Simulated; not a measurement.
# V2O5 (layers cut from the bulk crystal): band gap by G0W0 on PBEsol, part 3 of 4

Wanted: the gap of V2O5 (layers cut from the bulk crystal) with a many-body correction, and the time that it takes.

PBEsol, then G0W0 on it, plane waves, PAW. Known limits of the many-body steps: finite bands, screening cutoff and k mesh; no spin-orbit coupling in G0W0; no spin polarisation; screening cutoff under 40 eV in some runs.

So far. Step 2 (Relaxing the structure): The program's warnings for this run: band table not solved further; xc potential rough in thin density. Step 3 (Bands along the symmetry lines): Over mesh and path the gap is 2.293 eV, from k = (0.500, 0.500, 0.000) to k = (0.500, 0.400, 0.000). The least direct gap found is 2.302 eV, at k = (0.500, 0.450, 0.000). On the 4×4×1 mesh alone the same run gives 2.310 eV, so that mesh misses an edge of PBEsol: 2.310 − 2.293 = +0.017 eV.

## 4. One-shot GW

G0W0 replaces the xc potential by a self-energy built once from the orbitals of the start. Levels are corrected in the window of bands that the input names, at points of the mesh.

This step: G0W0 on PBEsol, plane waves, PAW; PAW set soft_1.

input.yaml

```yaml
crystal:
  lattice:
    - [6.2321272406, 0.0138519239, 0.0]
    - [1.6050157544, 6.2422893518, 0.0]
    - [0.0, 0.0, 32.3]
  atoms:
    - { symbol: O, position: [0.6548563055, 0.8853358069, 0.4299229422] }
    - { symbol: O, position: [0.9652492083, 0.307019585, 0.4410496874] }
    - { symbol: O, position: [0.0088111111, 0.8787485282, 0.4777852016] }
    - { symbol: V, position: [0.7191148331, 0.8830084327, 0.4767225207] }
    - { symbol: V, position: [0.8686038878, 0.3376915269, 0.486295923] }
    - { symbol: O, position: [0.659620787, 0.1868788248, 0.4930962243] }
    - { symbol: O, position: [0.7583868568, 0.6100831308, 0.4948866658] }
    - { symbol: O, position: [0.3379892575, 0.5249390607, 0.5051133342] }
    - { symbol: O, position: [0.4367553273, 0.9481433666, 0.5069037757] }
    - { symbol: V, position: [0.2277722265, 0.7973306645, 0.513704077] }
    - { symbol: V, position: [0.3772612812, 0.2520137588, 0.5232774793] }
    - { symbol: O, position: [0.0875650032, 0.2562736632, 0.5222147984] }
    - { symbol: O, position: [0.131126906, 0.8280026064, 0.5589503126] }
    - { symbol: O, position: [0.4415198088, 0.2496863845, 0.5700770578] }
  periodic: [true, true, false]
kpoints:
  mp_grid: { grid: [4, 4, 1] }
hamiltonian:
  xc: pbesol
  pseudopotentials: { kind: paw, paw: { folder: soft_1 }, xc_functional: pbe }
scf:
  occupations: { method: fixed }
  convergence: { dr2_threshold: 1.0e-10 }
gw:
  n_empty_bands: 1494
  ecut_chi: 65.0
  qp_bands: [v4, c4]
  qp_kpoints: band_edges
  screening: { model: contour_deformation }
```

On the command line:

```
$ dft run input.yaml --threads 2 --pin off --max-ram 73728MiB --backend cuda --events-out ev --progress --plain --runs-dir out --devices 1 --max-vram 13GiB
```

Numbers of over 12 decimals in the logs are rounded to 6 here.

The log of the run:

```text
GPUs: using 1 of 1 available (devices: 1).
[...]
GPU FFT provider: cuFFT
GPU libraries: cuBLAS 13.8.2, cuFFT 12.4.0, cuSOLVER 12.3.4
Crystal: 14 atoms, lattice volume = 1255.840 Å³
Basis set: ecut = 420 eV, 24541 PW (Γ)
Bands: 70, of which v1, the nominal top of the filled ones, is band 56 counted from 1 (55 counted from 0)
Symmetry: 2 space group operations
[...]
k-points: 10 of 16
[...]
GPU buffer pool allocated for 437400 grid points (all kernels)
[...]
SCF iter   1: F=—  HF=-17174.218744 eV  |F-HF|=—  |Δ(HF+E_count)|=         —  Δρ=8.64e-2  dr2=9.69e1  ethr=3.10e-3  ⟨swp⟩=6.8  Hψ=2918  notcnv=0  defer=120
[...]
SCF iter  21: F=-17155.859067 eV  HF=-17155.859067 eV  |F-HF|=1.46e-10  |Δ(HF+E_count)|=  2.18e-11  Δρ=6.20e-8  dr2=5.11e-11  ethr=1.00e-12  ⟨swp⟩=14.0  Hψ=3174  notcnv=0
SCF 1 converged in 21 iterations: F = -17155.859067 eV  dr2 = 5.11e-11
[...]
the band table was solved once the SCF had ended and its energy, with any forces and stress, was formed, with the checks that follow a solve (3395 applications of the Hamiltonian). They found nothing against the state; the energy, forces and stress were not computed again (output.eigenvalues in the input reference)
[...]
G₀W₀ screening: q 1/10
[... further progress lines ...]
[...]
SCF converged after 21 iterations
Free energy (F): -17155.859067 eV
[...]
Internal energy: -17155.859067 eV  (E = F + TS)
E sigma→0 (E₀):  -17155.859067 eV
Fermi energy:    -8.878287 eV
[...]
--- Band table (eV; the first three rows and the last of 10) ---
  k-point 0: bands = [... 52 lower, -9.3190, -9.1916, -9.0246, -8.9749, -6.1953, -6.1645, -5.1832, -5.1549, ... 10 higher]
  k-point 1: bands = [... 52 lower, -9.3959, -9.1717, -8.9631, -8.9432, -6.2378, -6.2193, -5.3062, -5.1043, ... 10 higher]
  k-point 2: bands = [... 52 lower, -9.4183, -9.1565, -9.0117, -8.9319, -6.2895, -6.2627, -5.2204, -5.0931, ... 10 higher]
  k-point 9: bands = [... 52 lower, -9.3303, -9.1443, -9.0878, -8.8783, -6.5679, -6.5629, -5.4484, -5.2595, ... 10 higher]
--- G₀W₀: contour deformation, 6 samples at zero and on the imaginary axis and 2 off it, 16 q-points, 1494 empty bands' worth ---
  eigenvalues of the whole cell's RPA ε∞ on this k-mesh (on a slab, of 1 + 4πα/V) = 1.1136, 1.5838, 1.6238; static W/v taken at q = 0 is 0.754204
  gw.qp_kpoints: band_edges: 10 of 10 stored k-points solved, in 1 pass; an edge of the gap read off the rows below is read off those points alone
  `?` marks the rows in doubt; gw_qp.tsv's column doubts and the gw_qp event give each row's grounds
    ik  band        ε_KS         Σx   Σc(E_QP)       V_xc       Z   E_QP_lin       E_QP  E_QP is
     0    53     -9.3190   -25.4424     4.3478   -20.3948  0.6928   -10.0373   -10.0188  root
     0    54     -9.1916   -25.2932     4.2759   -20.2924  0.6959    -9.9356    -9.9165  root
     0    55     -9.0246   -25.3286     4.2569   -20.4147  0.7016    -9.6955    -9.6815  root
     0    56     -8.9749   -25.4508     4.2680   -20.5006  0.6973    -9.6730    -9.6571  root
     0    57     -6.1953   -16.3080    -6.0926   -24.3558  0.7013    -3.9851    -4.2400  root ?
     0    58     -6.1645   -16.0654    -6.0990   -24.1129  0.7006    -3.9530    -4.2160  root ?
     0    59     -5.1832   -17.0622    -5.4294   -24.5557  0.7002    -2.8919    -3.1192  root ?
     0    60     -5.1549   -16.4906    -5.6410   -24.1732  0.6959    -2.9086    -3.1134  root ?
     1    53     -9.3959   -25.2173     4.2263   -20.2875  0.6908   -10.1182   -10.0993  root
     1    54     -9.1717   -25.3512     4.3268   -20.3157  0.6955    -9.8983    -9.8804  root
     1    55     -8.9631   -25.4462     4.2001   -20.5949  0.7009    -9.6281    -9.6143  root
     1    56     -8.9432   -25.4947     4.2486   -20.5862  0.6997    -9.6174    -9.6031  root
     1    57     -6.2378   -15.9872    -6.0981   -24.0442  0.7034    -4.0265    -4.2788  root ?
     1    58     -6.2193   -16.1706    -6.2140   -24.3324  0.7005    -4.0124    -4.2715  root ?
     1    59     -5.3062   -16.3985    -5.4301   -23.8725  0.7052    -3.0563    -3.2623  root ?
     1    60     -5.1043   -16.8220    -5.6592   -24.5426  0.6963    -2.8066    -3.0429  root ?
     2    53     -9.4183   -25.0189     3.9681   -20.4134  0.6960   -10.0698   -10.0558  root
     2    54     -9.1565   -25.3735     4.3147   -20.3613  0.6953    -9.8713    -9.8540  root
     2    55     -9.0117   -25.3531     4.0834   -20.6332  0.7015    -9.6614    -9.6483  root
     2    56     -8.9319   -25.5483     4.3020   -20.5767  0.6979    -9.6167    -9.6016  root
     2    57     -6.2895   -15.8345    -6.4127   -24.2196  0.7005    -4.0599    -4.3171  root ?
     2    58     -6.2627   -16.1665    -5.9728   -24.0879  0.7054    -4.0757    -4.3141  root ?
     2    59     -5.2204   -16.3115    -5.5053   -23.8599  0.7057    -2.9812    -3.1773  root ?
     2    60     -5.0931   -16.5189    -5.5420   -24.0903  0.6972    -2.8256    -3.0638  root ?
     3    53     -9.3762   -25.2443     4.2657   -20.2913  0.6980   -10.0801   -10.0635  root
     3    54     -9.1919   -25.2927     4.2607   -20.3184  0.6958    -9.9239    -9.9056  root
     3    55     -9.0183   -25.3412     4.2475   -20.4457  0.7018    -9.6799    -9.6663  root
     3    56     -8.9453   -25.5545     4.2978   -20.5904  0.6988    -9.6264    -9.6115  root
     3    57     -6.3347   -15.9549    -6.0941   -24.0174  0.7040    -4.1294    -4.3662  root ?
     3    58     -6.2825   -16.2410    -5.9297   -24.1457  0.7062    -4.0725    -4.3075  root ?
     3    59     -5.3535   -16.7315    -5.5655   -24.3564  0.7067    -3.0789    -3.2940  root ?
     3    60     -5.2323   -16.8537    -5.3983   -24.3045  0.7018    -2.9587    -3.1797  root ?
     4    53     -9.2736   -25.3168     4.3439   -20.2560  0.6941   -10.0095    -9.9906  root
     4    54     -9.2277   -25.3651     4.1971   -20.4938  0.6965    -9.9181    -9.9020  root
     4    55     -9.0230   -25.3981     4.2507   -20.4899  0.6988    -9.6951    -9.6806  root
     4    56     -8.9713   -25.3273     4.0825   -20.6142  0.7029    -9.6145    -9.6020  root
     4    57     -6.4116   -15.9812    -5.9843   -23.9515  0.7082    -4.2035    -4.4256  root ?
     4    58     -6.3021   -16.1065    -6.1206   -24.1977  0.7037    -4.0883    -4.3314  root ?
     4    59     -5.3847   -16.5264    -5.5359   -24.1130  0.7068    -3.1174    -3.3340  root ?
     4    60     -5.1782   -16.5351    -5.4523   -24.0231  0.7015    -2.9239    -3.1424  root ?
     5    53     -9.2753   -25.3461     4.2481   -20.4350  0.6978    -9.9535    -9.9383  root
     5    54     -9.2186   -25.2438     4.0407   -20.5670  0.6959    -9.8688    -9.8547  root
     5    55     -9.0435   -25.3521     4.1695   -20.5151  0.6978    -9.7263    -9.7111  root
     5    56     -8.9240   -25.4294     4.1459   -20.6630  0.7025    -9.5568    -9.5446  root
     5    57     -6.4467   -15.9594    -5.9230   -23.8753  0.7113    -4.2402    -4.4537  root ?
     5    58     -6.4101   -15.7984    -6.3157   -24.1071  0.7046    -4.1826    -4.4171  root ?
     5    59     -5.2839   -16.5745    -5.5526   -24.1699  0.7032    -3.0143    -3.2412  root ?
     5    60     -5.1562   -16.3772    -5.5668   -23.9712  0.6999    -2.9038    -3.1289  root ?
     6    53     -9.2954   -25.3206     3.9516   -20.7971  0.7006    -9.8778    -9.8672  root
     6    54     -9.1846   -25.2730     4.2712   -20.3012  0.6960    -9.9026    -9.8852  root
     6    55     -9.0008   -25.3936     4.2167   -20.5184  0.7004    -9.6735    -9.6592  root
     6    56     -8.9229   -25.5667     4.3103   -20.6029  0.6998    -9.5905    -9.5764  root
     6    57     -6.4150   -15.7749    -6.2254   -23.9963  0.7056    -4.1875    -4.4191  root ?
     6    58     -6.3222   -16.1368    -5.9442   -24.0466  0.7076    -4.1314    -4.3566  root ?
     6    59     -5.3416   -16.4842    -5.4036   -23.9409  0.7064    -3.0774    -3.2886  root ?
     6    60     -5.1257   -16.8540    -5.6530   -24.5504  0.6994    -2.8474    -3.0822  root ?
     7    53     -9.3508   -25.2420     4.3425   -20.1612  0.6924   -10.1096   -10.0891  root
     7    54     -9.2512   -25.2526     4.3257   -20.2027  0.6966    -9.9942    -9.9753  root
     7    55     -8.9718   -25.3626     4.2242   -20.4845  0.7002    -9.6397    -9.6257  root
     7    56     -8.9283   -25.6742     4.3287   -20.7059  0.7014    -9.5813    -9.5679  root
     7    57     -6.4873   -15.7908    -6.1100   -23.8994  0.7081    -4.2708    -4.4887  root ?
     7    58     -6.3989   -16.2091    -5.8295   -24.0326  0.7101    -4.1903    -4.4049  root ?
     7    59     -5.4187   -16.7253    -5.5085   -24.2844  0.7077    -3.1560    -3.3682  root ?
     7    60     -5.3494   -16.9151    -5.3503   -24.3460  0.7057    -3.0487    -3.2688  root ?
     8    53     -9.2960   -25.1944     4.3049   -20.1785  0.6954   -10.0255   -10.0069  root
     8    54     -9.1842   -25.4284     4.2220   -20.5247  0.6976    -9.8821    -9.8658  root
     8    55     -9.0150   -25.3883     4.1798   -20.5513  0.6992    -9.6866    -9.6722  root
     8    56     -8.9542   -25.4089     4.1647   -20.6491  0.7044    -9.5602    -9.5492  root
     8    57     -6.5580   -15.7395    -6.1107   -23.8648  0.7103    -4.3311    -4.5433  root ?
     8    58     -6.4379   -16.0722    -5.9209   -23.9853  0.7101    -4.2324    -4.4457  root ?
     8    59     -5.4388   -16.6797    -5.5147   -24.2549  0.7082    -3.1629    -3.3784  root ?
     8    60     -5.2720   -16.5499    -5.3748   -23.9721  0.7040    -3.0069    -3.2246  root ?
     9    53     -9.3303   -25.5599     4.3094   -20.5613  0.6939   -10.0368   -10.0195  root
     9    54     -9.1443   -25.4863     4.3820   -20.4019  0.6968    -9.8642    -9.8466  root
     9    55     -9.0878   -25.2180     4.1392   -20.4073  0.6967    -9.7750    -9.7593  root
     9    56     -8.8783   -25.3679     3.9170   -20.9099  0.7079    -9.4276    -9.4192  root
     9    57     -6.5679   -15.6406    -6.2219   -23.8783  0.7102    -4.3389    -4.5520  root ?
     9    58     -6.5629   -15.8948    -5.9405   -23.8514  0.7135    -4.3398    -4.5469  root ?
     9    59     -5.4484   -16.6448    -5.5604   -24.2727  0.7080    -3.1619    -3.3810  root ?
     9    60     -5.2595   -16.3698    -5.4601   -23.8541  0.7013    -3.0157    -3.2354  root ?
```

Run time: 2.7 min. Hardware: 1 × NVIDIA H100 80GB HBM3 (shared by 6 runs) with 2 threads of AMD EPYC 7R13 (Zen 3), shared host; peak memory 12 GiB; 4.3 min of CPU time.

Numbers from this step:

| Item | Value |
| --- | --- |
| bands summed | 1550 |
| plane waves in the screening matrix | 1481 |
| q-points in the mesh | 16 |
| G0W0 gap over the corrected points | 4.867 eV |
| k of the valence top | -0.5, -0.5, 0 |
| k of the conduction bottom | -0.5, -0.5, 0 |
| starting gap on the mesh | 2.310 eV |
| Z at the valence top | 0.7079 |
| Z at the conduction bottom | 0.7102 |
| least direct G0W0 gap over the corrected points | 4.867 eV |

Over all 10 irreducible mesh points the G0W0 gap is 4.867 eV, direct, at k = (-0.500, -0.500, 0.000). The PBEsol gap of this run on the mesh is 2.310 eV. The two states that bound the G0W0 gap lie that far apart at the start, so the correction of the gap is 4.867 − 2.310 = +2.557 eV. The program's warnings for this run: metallic iterate. The program marks 40 of the 80 corrected levels as in doubt (energies apart), among them the conduction bottom.

Labels follow the order of the start: v1 is the top filled band, c1 the lowest empty one; levels that stay degenerate share a row, the window can cut a multiplet, doubted levels are not marked in this list, bands outside the window were not corrected, and the list may be a part of the corrected levels. Levels before and after the correction, in eV, zero at the valence-band top of each column:

```csv
,conduction bottom,valence top
Kohn-Sham,2.31,0.00
G0W0,4.87,0.00
```

```csv
,level,occupation,energy (eV)
Kohn-Sham,(-0.5 -0.5 0) v4,2,-0.452
Kohn-Sham,(-0.5 -0.5 0) v3,2,-0.266
Kohn-Sham,(-0.5 -0.5 0) v2,2,-0.209
Kohn-Sham,(-0.5 -0.5 0) v1,2,0.000
Kohn-Sham,(-0.5 -0.5 0) c1,0,2.310
Kohn-Sham,(-0.5 -0.5 0) c2,0,2.315
Kohn-Sham,(-0.5 -0.5 0) c3,0,3.430
Kohn-Sham,(-0.5 -0.5 0) c4,0,3.619
G0W0,(-0.5 -0.5 0) v4,2,-0.600
G0W0,(-0.5 -0.5 0) v3,2,-0.427
G0W0,(-0.5 -0.5 0) v2,2,-0.340
G0W0,(-0.5 -0.5 0) v1,2,0.000
G0W0,(-0.5 -0.5 0) c1,0,4.867
G0W0,(-0.5 -0.5 0) c2,0,4.872
G0W0,(-0.5 -0.5 0) c3,0,6.038
G0W0,(-0.5 -0.5 0) c4,0,6.184
```

The parts of the quasiparticle energy for the two states that bound the G0W0 gap, in eV on the run's own scale (QP = start + Σx + Σc − Vxc, with Σc at the quasiparticle energy):

```csv
edge,k,band,start,Σx,Σc,Vxc,Z,QP
valence top,"(-0.500, -0.500, 0.000)",56,−8.878,−25.368,3.917,−20.910,0.708,−9.419
conduction bottom,"(-0.500, -0.500, 0.000)",57,−6.568,−15.641,−6.222,−23.878,0.710,−4.552
```

[end of part 3 of 4]

[Paths, hosts, dates, memory and timing lines, banners, echoed tables and standing remarks are left out of the program output.]

[Logs are printed without paths, hosts, clocks, repeated set-up lines and the standing remarks that a program may print on its own settings, such as how far it seeks lower states.]

[Runs of the session that timed out or met a known fault of the program may be left out.]

[Cells called generated may have been cut or substituted from an entry of the Crystallography Open Database or the Materials Project.]

[Hosts, paths, dates, database ids (printed as entryN), source tags and the programs' standing remarks are cut or masked in the printed files.]
